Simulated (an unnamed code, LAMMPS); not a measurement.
**Ionic liquid ethylpyridinium dicyanamide with Li salt at 400 K (98 atoms): cheaper and dearer calculations compared**

One fixed geometry of ionic liquid ethylpyridinium dicyanamide with Li salt at 400 K (98 atoms) is solved on a ladder of settings. A setting counts as converged where the r.m.s. difference of forces stays under 1 % of the r.m.s. force.

Calculated with the unnamed code; Kohn-Sham DFT, PBE+D4, PAW (set soft_2), plane waves.

## 1. The starting structure

The cell holds 98 atoms: 38 C, 19 N, 40 H and 1 Li. Its edges and angles: a = 10.520 Å, b = 10.520 Å, c = 10.520 Å, α = 90.0°, β = 90.0°, γ = 90.0°. 4 ethylpyridinium, 5 dicyanamide, 1 Li+ placed at random, at 1.1 g/cm³; overlaps pushed apart, then 10 ps at 700 K with Joung-Cheatham ions (J. Phys. Chem. B 112, 9020 (2008)); MMFF94 bonds, angles, torsions, charges and radii (Halgren, J. Comput. Chem. 17, 490 (1996)) in harmonic and 12-6 forms; charges of ions scaled by 0.8. Snapshot after 30 ps at 400 K and fixed volume.

What the set-up can't give: The network of contacts between molecules at the start is that of the classical potential that made the cell, and needn't be the one that DFT or experiment would give. The density was typed from a rule of thumb and may lie off the real one at this temperature. Sampling is at Γ alone, for a cell whose shortest periodic width is 11 Å.

## 2. How the cell was made

A classical potential makes the cell.

This step: classical MD, Joung-Cheatham ions (J. Phys. Chem. B 112, 9020 (2008)); MMFF94 bonds, angles, torsions, charges and radii (Halgren, J. Comput. Chem. 17, 490 (1996)) in harmonic and 12-6 forms; charges of ions scaled by 0.8 (LAMMPS 22 Jul 2025 - Update 4).

File in.lmp:

```
# ionic liquid ethylpyridinium dicyanamide with Li salt
units real
atom_style full
boundary p p p
bond_style harmonic
angle_style harmonic
dihedral_style opls
improper_style harmonic
special_bonds lj 0 0 0.5 coul 0 0 0.75
read_data data.lmp
neigh_modify delay 0 every 1 check yes one 4000
comm_modify cutoff 12.0
timestep 0.5
thermo_style custom step time temp pe press density
thermo_modify norm yes
# push overlapping molecules apart
pair_style soft 2.6
pair_coeff * * 0.0
variable a equal ramp(1,60)
fix ad all adapt 1 pair soft a * * v_a
velocity all create 700 659860 mom yes dist gaussian
fix lim all nve/limit 0.03
fix lan all langevin 700 700 50 659861 zero yes
thermo 1000
run 3000 post no
unfix ad
pair_style lj/cut/coul/long 9.0
pair_modify mix arithmetic tail yes
pair_coeff 1 1 0.0678 3.3680   # C
pair_coeff 2 2 0.0721 3.1460   # N
pair_coeff 3 3 0.0678 3.5860   # C
pair_coeff 4 4 0.0216 2.5400   # H
pair_coeff 5 5 0.0721 3.3270   # N
pair_coeff 6 6 0.0678 3.5530   # C
# [... 20 lines left out ...]
compute msd all msd com yes
thermo 7500
fix md all nvt temp 400 400 100
run 30000 post no
print "== T400: mean square displacement over the hold $(c_msd[4]:%.2f) A^2"
unfix md
uncompute msd
write_dump all custom T400.dump id type xs ys zs modify sort id
```

On the command line:

```bash
$ lmp -in in.lmp -log none -nocite
```

Numbers of over 12 decimals in the logs are rounded to 6 here.

The program printed:

```text
LAMMPS (22 Jul 2025 - Update 4)
Reading data file ...
  orthogonal box = (0 0 0) to (10.51987 10.51987 10.51987)
  98 atoms
  orthogonal box = (0 0 0) to (10.51987 10.51987 10.51987)
  92 bonds
  135 angles
  132 dihedrals
  24 impropers
   Step          Time           Temp          PotEng         Press         Density
         0   0              700            0.12020065    -7282.1943      1.0979993
      1000   500            550.19874      1.992955       24359.554      1.0979993
      2000   1000           637.89597      1.6676788      32921.869      1.0979993
      3000   1500           562.20693      1.9194083      11357.13       1.0979993
WARNING: Bond/angle/dihedral extent > half of periodic box length
PPPM initialization ...
  G vector (1/distance) = 0.27476829
  grid = 5 5 5
  estimated relative force accuracy = 2.9435203e-05
WARNING: Bond/angle/dihedral extent > half of periodic box length
   Step          Time           Temp          PotEng         Press         Density
      3000   1500           562.20693      0.9474012      30525.422      1.0979993
      3100   1550           562.20693     -2.781788       14310.371      1.0979993
[... 4 lines left out ...]
  Stopping criterion = max iterations
  Energy initial, next-to-last, final =
     0.947401202318884  -3.10618008642944  -3.10647614572779
  Force two-norm initial, final = 594.94909 10.647069
  Iterations, force evaluations = 300 596
   Step          Time           Temp          PotEng         Press         Density
         0   0              700           -3.1064761      12376.257      1.0979993
      1000   500            531.43685     -1.2964738      23098.339      1.0979993
      2000   1000           631.12568     -1.6206308      19544.882      1.0979993
   Step          Time           Temp          PotEng         Press         Density
      2000   1000           631.12568     -1.6206308      19544.882      1.0979993
[... 5 lines left out ...]
   Step          Time           Temp          PotEng         Press         Density
[... 4 lines left out ...]
   Step          Time           Temp          PotEng         Press         Density
[... 2 lines left out ...]
     30000   29000          391.49481     -2.289775       15693.77       1.0979993
     37500   36500          423.68754     -2.2372515      5027.3658      1.0979993
     45000   44000          459.03422     -2.0369718      2421.3288      1.0979993
     47000   46000          446.90396     -2.2666474      15690.737      1.0979993
== T400: mean square displacement over the hold 3.06 A^2
```

The input also reads data.lmp (atoms, bonds and types; not printed here).

## 3. Plane-wave single point

This run is the reference for what follows, at a cutoff of 420 eV.

File input.yaml:

```yaml
crystal:
  lattice:
    - [10.51987, 0.0, 0.0]
    - [0.0, 10.51987, 0.0]
    - [0.0, 0.0, 10.51987]
  atoms:
    - { symbol: C, position: [0.48839, 0.26379, 0.21986] }
    - { symbol: C, position: [0.37818, 0.35509, 0.2124] }
    - { symbol: "N", position: [0.38375, 0.44096, 0.09784] }
    - { symbol: C, position: [0.38184, 0.56902, 0.11361] }
    - { symbol: C, position: [0.40826, 0.64846, 0.00187] }
    - { symbol: C, position: [0.42295, 0.59087, 0.88945] }
    - { symbol: C, position: [0.42076, 0.45972, 0.87586] }
    - { symbol: C, position: [0.40165, 0.38195, 0.98436] }
    - { symbol: H, position: [0.46641, 0.18384, 0.16287] }
    - { symbol: H, position: [0.50005, 0.2414, 0.31755] }
    - { symbol: H, position: [0.57381, 0.31781, 0.19334] }
    - { symbol: H, position: [0.35458, 0.40962, 0.2977] }
    - { symbol: H, position: [0.29229, 0.30611, 0.19058] }
    - { symbol: H, position: [0.3646, 0.61059, 0.20648] }
    - { symbol: H, position: [0.40354, 0.75861, 0.00782] }
    - { symbol: H, position: [0.43215, 0.64934, 0.80526] }
    - { symbol: H, position: [0.43293, 0.40713, 0.78672] }
    - { symbol: H, position: [0.3916, 0.28562, 0.98559] }
    - { symbol: C, position: [0.05277, 0.80391, 0.90182] }
    - { symbol: C, position: [0.95895, 0.90847, 0.87774] }
    - { symbol: "N", position: [0.91434, 0.88434, 0.75137] }
    - { symbol: C, position: [0.80362, 0.81432, 0.73583] }
    - { symbol: C, position: [0.76872, 0.76639, 0.62013] }
    - { symbol: C, position: [0.83764, 0.8161, 0.51641] }
    - { symbol: C, position: [0.94144, 0.89004, 0.53753] }
    - { symbol: C, position: [0.9714, 0.93562, 0.65129] }
    - { symbol: H, position: [0.01206, 0.71408, 0.88964] }
    - { symbol: H, position: [0.0953, 0.81964, 0.98965] }
    - { symbol: H, position: [0.12262, 0.80036, 0.82599] }
    - { symbol: H, position: [0.0095, 0.99709, 0.87764] }
    - { symbol: H, position: [0.87496, 0.9119, 0.93337] }
    - { symbol: H, position: [0.7676, 0.78038, 0.82745] }
    - { symbol: H, position: [0.69826, 0.6981, 0.60461] }
    - { symbol: H, position: [0.81126, 0.79846, 0.42152] }
    - { symbol: H, position: [0.00154, 0.92018, 0.46314] }
    - { symbol: H, position: [0.04904, 0.99862, 0.66552] }
    - { symbol: C, position: [0.29107, 0.08463, 0.57379] }
    - { symbol: C, position: [0.37834, 0.97044, 0.58895] }
    - { symbol: "N", position: [0.48577, 0.98694, 0.49909] }
    - { symbol: C, position: [0.57287, 0.07348, 0.52027] }
    - { symbol: C, position: [0.67675, 0.08223, 0.44092] }
    - { symbol: C, position: [0.67634, 0.01934, 0.32536] }
    - { symbol: C, position: [0.58172, 0.93035, 0.30364] }
    - { symbol: C, position: [0.48976, 0.91462, 0.3934] }
    - { symbol: H, position: [0.21296, 0.08952, 0.64831] }
    - { symbol: H, position: [0.24957, 0.06696, 0.48068] }
    - { symbol: H, position: [0.33736, 0.17363, 0.57114] }
    - { symbol: H, position: [0.32774, 0.8834, 0.56614] }
    - { symbol: H, position: [0.41223, 0.95614, 0.67958] }
    - { symbol: H, position: [0.56269, 0.11911, 0.61598] }
    - { symbol: H, position: [0.75561, 0.14901, 0.44794] }
    - { symbol: H, position: [0.75417, 0.02719, 0.26264] }
    - { symbol: H, position: [0.58668, 0.85988, 0.22436] }
    - { symbol: H, position: [0.41385, 0.85009, 0.37883] }
    - { symbol: C, position: [0.13533, 0.57004, 0.40533] }
    - { symbol: C, position: [0.99847, 0.5757, 0.34977] }
    - { symbol: "N", position: [0.99091, 0.51063, 0.23308] }
    - { symbol: C, position: [0.03905, 0.56291, 0.12507] }
    - { symbol: C, position: [0.06096, 0.48731, 0.0184] }
    - { symbol: C, position: [0.02451, 0.36097, 0.02189] }
    - { symbol: C, position: [0.97363, 0.31516, 0.1326] }
    - { symbol: C, position: [0.95605, 0.39071, 0.23304] }
    - { symbol: H, position: [0.19658, 0.59095, 0.33368] }
    - { symbol: H, position: [0.16046, 0.47298, 0.43746] }
    - { symbol: H, position: [0.14824, 0.63234, 0.4798] }
    - { symbol: H, position: [0.96768, 0.67928, 0.3396] }
    - { symbol: H, position: [0.93478, 0.53769, 0.42071] }
    - { symbol: H, position: [0.06026, 0.66718, 0.11789] }
    - { symbol: H, position: [0.11395, 0.52478, 0.93495] }
    - { symbol: H, position: [0.03858, 0.29668, 0.94545] }
    - { symbol: H, position: [0.94842, 0.21095, 0.13329] }
    - { symbol: H, position: [0.88598, 0.3534, 0.29783] }
    - { symbol: "N", position: [0.8458, 0.81128, 0.13612] }
    - { symbol: C, position: [0.77491, 0.72409, 0.12894] }
    - { symbol: "N", position: [0.70505, 0.61504, 0.11828] }
    - { symbol: C, position: [0.742, 0.56373, 0.99492] }
    - { symbol: "N", position: [0.76168, 0.51851, 0.89685] }
    - { symbol: "N", position: [0.20523, 0.81848, 0.22294] }
    [... 14 atom lines left out ...]
    - { symbol: "N", position: [0.69453, 0.40923, 0.66796] }
    - { symbol: C, position: [0.65467, 0.44816, 0.5724] }
    - { symbol: "N", position: [0.60137, 0.48734, 0.44811] }
    - { symbol: C, position: [0.50664, 0.58383, 0.47645] }
    - { symbol: "N", position: [0.43886, 0.66458, 0.50154] }
    - { symbol: Li, position: [0.84165, 0.37094, 0.78765] }
kpoints:
  mp_grid: { grid: [1, 1, 1] }
hamiltonian:
  xc: pbe
  dispersion: d4
scf:
  occupations: { method: fixed }
output:
  forces: true
  stress: true
  populations: true
  dos:
    method: { smearing: { sigma: 0.08 } }
    de: 0.1
    projected: { site_lists: { C: [C], H: [H], Li: [Li], "N": ["N"] } }
  eigenvalues: true
  write_density: true
  write_potential: true
  volumetric_format: npy
```

On the command line:

```bash
$ dft run input.yaml --threads 4 --pin off --max-ram 8192MiB --backend cpu --events-out ev --progress --plain --runs-dir out
```

The program printed:

```text
Engine: dft, x86_64-unknown-linux-gnu
Pseudopotentials: kind: paw
Pseudopotential: C, paw, valence charge 4, recommended cutoff 420 eV (normal), C.paw
Pseudopotential: N, paw, valence charge 5, recommended cutoff 420 eV (normal), N.paw
Pseudopotential: H, paw, valence charge 1, recommended cutoff 420 eV (normal), H.paw
Pseudopotential: Li, paw, valence charge 3, recommended cutoff 420 eV (normal), Li.paw
[... 5 lines on functional and potentials left out ...]
Crystal: 98 atoms, lattice volume = 1164.209 Å³
Basis set: ecut = 420 eV, 22887 PW (Γ), exchange–correlation on 144×144×144 points (8 copies of the dense FFT grid, shifted against one another)
Bands: 243, of which v1, the nominal top of the filled ones, is band 145 counted from 1 (144 counted from 0)
Symmetry: 1 space group operations
Space group: P1 (ITA 1), of the structure as read, at distance tolerance 1.1e-4 Å
k-points: 1
[... 9 lines on functional and potentials left out ...]
Initial density: superposition of atomic densities (neutral atoms: chi_scale 0, normalization atom), corrected by the library's trained network
Initial wavefunctions: pseudopotential atomic-orbital guess
Functional: x = pbe(κ = 0.804, μ = 0.219515), c = pbe(β = 0.066725)
SCF iter   1: F=—  HF=-17664.770863 eV  |F-HF|=—  |Δ(HF+E_count)|=         —  Δρ=6.80e-3  dr2=1.20e0  ethr=1.77e-3  ⟨swp⟩=5.0  Hψ=857  notcnv=0  defer=96
preconditioner: auto → Resta (q_TF=auto, 2.164 Å⁻¹)  ε∞=2.5  [insulator: Δε(μ)=2.452 eV  Ē_g=14.850 eV  n_scr=202 (ndim 8)  ℏωp=18.5 eV  f_vac=0.216  ε∞_Penn≈2.5]
SCF iter   2: F=—  HF=-17664.472245 eV  |F-HF|=—  |Δ(HF+E_count)|=   2.99e-1  Δρ=3.52e-3  dr2=2.66e-1  ethr=4.14e-4  ⟨swp⟩=3.0  Hψ=414  notcnv=0  defer=96
SCF iter   3: F=—  HF=-17664.411564 eV  |F-HF|=—  |Δ(HF+E_count)|=   6.07e-2  Δρ=2.62e-3  dr2=1.29e-1  ethr=9.16e-5  ⟨swp⟩=2.0  Hψ=288  notcnv=0  defer=96
SCF iter   4: F=—  HF=-17664.383492 eV  |F-HF|=—  |Δ(HF+E_count)|=   2.81e-2  Δρ=1.14e-3  dr2=2.23e-2  ethr=4.46e-5  ⟨swp⟩=2.0  Hψ=414  notcnv=0  defer=96
SCF iter   5: F=—  HF=-17664.379119 eV  |F-HF|=—  |Δ(HF+E_count)|=   4.37e-3  Δρ=4.09e-4  dr2=2.50e-3  ethr=7.68e-6  ⟨swp⟩=2.0  Hψ=284  notcnv=0  defer=96
SCF iter   6: F=—  HF=-17664.379069 eV  |F-HF|=—  |Δ(HF+E_count)|=   4.96e-5  Δρ=1.78e-4  dr2=3.75e-4  ethr=8.63e-7  ⟨swp⟩=2.0  Hψ=297  notcnv=0  defer=93
SCF iter   7: F=—  HF=-17664.379186 eV  |F-HF|=—  |Δ(HF+E_count)|=   1.17e-4  Δρ=8.55e-5  dr2=9.84e-5  ethr=1.29e-7  ⟨swp⟩=2.0  Hψ=290  notcnv=0  defer=90
SCF iter   8: F=—  HF=-17664.380336 eV  |F-HF|=—  |Δ(HF+E_count)|=   1.15e-3  Δρ=2.83e-5  dr2=9.96e-6  ethr=3.39e-8  ⟨swp⟩=2.0  Hψ=292  notcnv=0  defer=90
SCF iter   9: F=—  HF=-17664.380340 eV  |F-HF|=—  |Δ(HF+E_count)|=   3.78e-6  Δρ=1.27e-5  dr2=1.94e-6  ethr=3.43e-9  ⟨swp⟩=2.0  Hψ=292  notcnv=0  defer=90
SCF iter  10: F=—  HF=-17664.380341 eV  |F-HF|=—  |Δ(HF+E_count)|=   7.95e-7  Δρ=5.58e-6  dr2=3.86e-7  ethr=6.69e-10  ⟨swp⟩=2.0  Hψ=292  notcnv=0  defer=90
SCF iter  11: F=-17664.380341 eV  HF=-17664.380341 eV  |F-HF|=2.54e-8  |Δ(HF+E_count)|=   1.49e-7  Δρ=2.52e-6  dr2=9.12e-8  ethr=3.45e-11  ⟨swp⟩=21.0  Hψ=2337  notcnv=0
SCF 1 converged in 11 iterations: F = -17664.380341 eV  dr2 = 9.12e-8
  greatest PAW one-centre occupation: 1.000 electrons in one spin orbital (limit 2), on the Li atom at site 97 (counted from 0), in its partial waves of l = 0
WARN: The input density's exchange-correlation potential varies sharply where the density is thin. Do not read a vacuum level from v_tot or v_xc, or from such a field of the output density. On a cell that repeats whose density bears no net charge and no dipole along the vacuum's axis use v_es (v_loc + v_h of the components); [...]
SCF converged after 11 iterations
Free energy (F): -17664.380341 eV
Harris-Foulkes:  -17664.380341 eV  (|F-HF|=2.54e-8)
Internal energy: -17664.380341 eV  (E = F + TS)
E sigma→0 (E₀):  -17664.380341 eV
Fermi energy:    0.290498 eV
--- Per-component energies (eV) ---
  E_band       = -2302.154801
  E_kinetic    = 6445.218265
  E_local      = -19304.047857  (includes V_loc(G=0)·N_el)
  E_nonlocal   = 1973.176576
  E_hartree    = 6688.847105
  E_xc         = -3296.124442
  E_vxc        = -4128.764041  (∫ρ·V_xc dr)
  E_paw        = -6239.213686  (= ΣΔE_a)
  E_vpaw       = -665.378700  (= ΣTr[D̂ρ^β])
  E_aug_tail   = -0.053123  (compensation charges beyond the density's cutoff)
  E_ewald      = -3926.190871
  E_disp       = -5.992309  (pairwise vdW)
  E_smearing   = -0.000000  (= −TS)
  E_closure    = 0.000000  (closes the sum)
  Σ components = -17664.380341   (vs F -17664.380341, Δ=0.00e0)
--- Forces (eV/Å), atoms counted from 1 ---
  atom   1  C      0.01062105     2.04021242     0.01965936
  atom   2  C     -0.97073986     0.59855315    -0.54678341
  atom   3  N      0.62655369     0.66647980     1.22999666
  atom   4  C      1.00234151     0.95287644    -2.68579698
  atom   5  C     -1.58612306     1.34319374     4.13458937
  atom   6  C      0.29492563    -0.53076601    -2.30702707
  atom   7  C     -0.26594840    -2.20451718     1.11276670
  atom   8  C      0.12817646     4.45469826    -1.03161736
  atom   9  H      0.34117627    -1.04923734    -0.62838695
  atom  10  H      0.10952009    -0.57164690     1.07470658
  atom  11  H      0.14205125    -0.47868943    -0.20108727
  atom  12  H      0.55611162     0.37577825    -0.06910849
  atom  13  H     -1.02535882    -1.09352571     0.17203965
  atom  14  H      0.04272970    -0.22775572     0.10941657
[...]
atom  97  N     -2.83274953     2.88802574     0.67307326
  atom  98  Li    -0.71841378     0.01859333    -0.06529990
  max |Σ_I F_I| component: 3.26e-4 eV/Å
--- Stress (GPa, compression-positive) ---
        0.991201       1.144616       0.049476
        1.144614      -0.720450       0.543952
        0.049474       0.543951       1.413063
  P = ⅓ Tr σ = 0.5613 GPa (5.613 kbar)
--- Band table (eV) ---
  k-point 0: bands = ["-43.6124", "-21.4122", "-21.2279", "-20.9586", [... 227 levels ...], "9.7280", "9.7575", "9.7873", "9.8513", "9.9583", "9.9970", "10.0185", "10.0709", "10.1480", "10.1937", "10.2523", "10.3426"]
--- Löwdin populations: 98 sites ---
  site symbol       q [e]
     0      C      4.4655
     1      C      4.1672
     2      N      4.9101
[...]
97     Li      2.2655
  spilling = 0.013583 (of n_electrons = 290.000000)
```

Run time: 6.5 s. Hardware: 4 threads of Intel Xeon Platinum 8488C (Sapphire Rapids), shared host; peak memory 1.2 GiB.

The program notes that the exchange-correlation potential is rough where the density is thin.

Numbers from this run:

```
free energy                                      : -17664.3803 eV
free energy per atom                             : -180.2488 eV/atom
SCF cycles                                       : 11
pressure                                         : 0.5613 GPa
r.m.s. force component                           : 1.673 eV/Å
longest force                                    : 8.228 eV/Å
Fermi energy                                     : 0.2905 eV
gap (highest filled to lowest empty level) : 1.566 eV
spilling of the projection                       : 0.01358
```

The r.m.s. force component of 1.7 eV/Å and the pressure of 0.56 GPa set the scale for the differences below.

[end of part 1 of 4]

[Logs are printed without paths, hosts, clocks, repeated set-up lines and the standing remarks that a program may print on its own settings, such as how far it seeks lower states.]

[Hosts, paths, dates, database ids (printed as entryN), source tags and the programs' standing remarks are cut or masked in the printed files.]

[The MMFF94 radii named for the starting cell were scaled by 0.96; in molecules described by MMFF94, hydrogen bound to N, O or S took a small fixed 12-6 site in their place.]
